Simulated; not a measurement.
## Angle-resolved view of the (110) face of bcc Ti (6-atom slab)

Wanted: the bands by layer, the work function or ionisation potential, and valence spectra of the (110) face of bcc Ti (6-atom slab).

Calculated with an electronic-structure code; DFT, PBEsol, plane-wave PAW, default files, scalar-relativistic.

This is not the structure that Ti takes at ambient pressure and room temperature (hexagonal, No. 194); it is a model or a phase of other conditions.

## 1. Set-up

It takes space group Im-3m (No. 229, cubic). Conventional cell: a = 3.282 Å, b = 3.282 Å, c = 3.282 Å, α = 90.00°, β = 90.00°, γ = 90.00°. Nearest to Ti lie 8 Ti at 2.84 Å.

## 2. The crystal that the slab is cut from

The crystal itself, as given and without relaxation, is the reference for what the surface changes.

Contents of input.yaml:

```yaml
crystal:
  lattice:
    - [-1.641, 1.641, 1.641]
    - [1.641, -1.641, 1.641]
    - [1.641, 1.641, -1.641]
  atoms:
    - { symbol: Ti, position: [0.0, 0.0, 0.0] }
kpoints:
  mp_grid: { grid: [10, 10, 10] }
scf:
  occupations: { method: fermi_dirac, width: 0.05 }
  n_extra_bands: 4
hamiltonian:
  xc: pbesol
  pseudopotentials: { kind: paw }
output:
  forces: true
  stress: true
```

On the command line:

```
> dft run input.yaml --threads 4 --pin off --max-ram 8192MiB --backend cpu --events-out ev --progress --plain --runs-dir out
```

Then come: relaxing the atoms; layer-resolved bands, DOS and potential. Settings of the main run: cutoff 420 eV, 22×22×1 k-mesh, Fermi-Dirac occupations, smearing width 0.05 eV, photon energies (21.2, 100, 150, 1486.7, 8047.8) eV, gaussian fwhm 0.15 eV, lorentzian fwhm at zero 0.2 eV, lorentzian slope 0.05 eV per eV, sample temperature 300 K, light unpolarised, analyser angle 54.7 deg from the beam (unpolarised) or the polarisation (linear), emission gaussian fwhm 0.5 eV, emission angle 75 deg from the normal, DOS method Gaussian, spectral half width 0.2 eV, supercell matrix ([1, 0, 0], [0, 1, 0], [0, 0, 1]), paw.

**Question.** What will these runs give for the work function and states held at the top?

The Fermi level of the (110) face of bcc Ti (6-atom slab) lies 4.42 eV below the vacuum. 4 levels of weight over 0.3 between −3.0 and 1.1 eV at the labelled points keep to the outer layers (over 36 % in the top region, under 6 % in the middle), as surface states do (in so thin a slab a quantum-well level with a node in the middle can look the same); of these the nearest to the zero is at -0.10 eV (Γ). In the main run, from 1486.7 eV towards hard X-rays the Ti 4s share grows by 53 points, as its cross section falls more slowly with photon energy than those of the shells it gains on.

* work function: 4.42 eV
* states held at the top: -0.10 eV at Γ (47 % on each face); -0.44 eV at Γ (47 % on each face); -1.99 eV at (½,0) (48 % on each face); -2.03 eV at (½,0) (47 % on each face)
* Ti 3d centre of the filled part above −10 eV, from the plotted curve, layer 1: -0.95 eV
* Ti 3d centre of the filled part above −10 eV, from the plotted curve, layer 3: -1.04 eV
* Ti 3d centre of the filled part above −10 eV, from the plotted curve, middle: -1.04 eV

Small or evenly spaced maxima in the DOS and spectra can be ripples of the k-mesh or the slab's few quantum-well levels. The slab's own atoms span 10.9 Å, so bulk bands appear as a few quantum-well levels, and states of the two faces can mix.

Run times and hardware (PBEsol, Ti, cutoff 420 eV), all on 4 threads of AMD EPYC 7B13 (Zen 3), shared host:

| run | atoms | k-mesh | wall time |
| --- | --- | --- | --- |
| SCF | 1 | 10×10×10 | 0.37 s |
| relaxation of atoms | 6 | 18×18×1 | 36 s |
| SCF, states at listed k-points, fields at the nuclei and DOS | 6 | 22×22×1 | 21 s |

[Logs are printed without paths, hosts, clocks, repeated set-up lines and the standing remarks that a program may print on its own settings, such as how far it seeks lower states.]

[Hosts, paths, dates, database ids (printed as entryN), source tags and the programs' standing remarks are cut or masked in the printed files.]

[Maps of the electrostatic potential energy from the program leave out the sawtooth potential of an applied field or a dipole correction, so their vacuum need not be flat; work functions include it.]
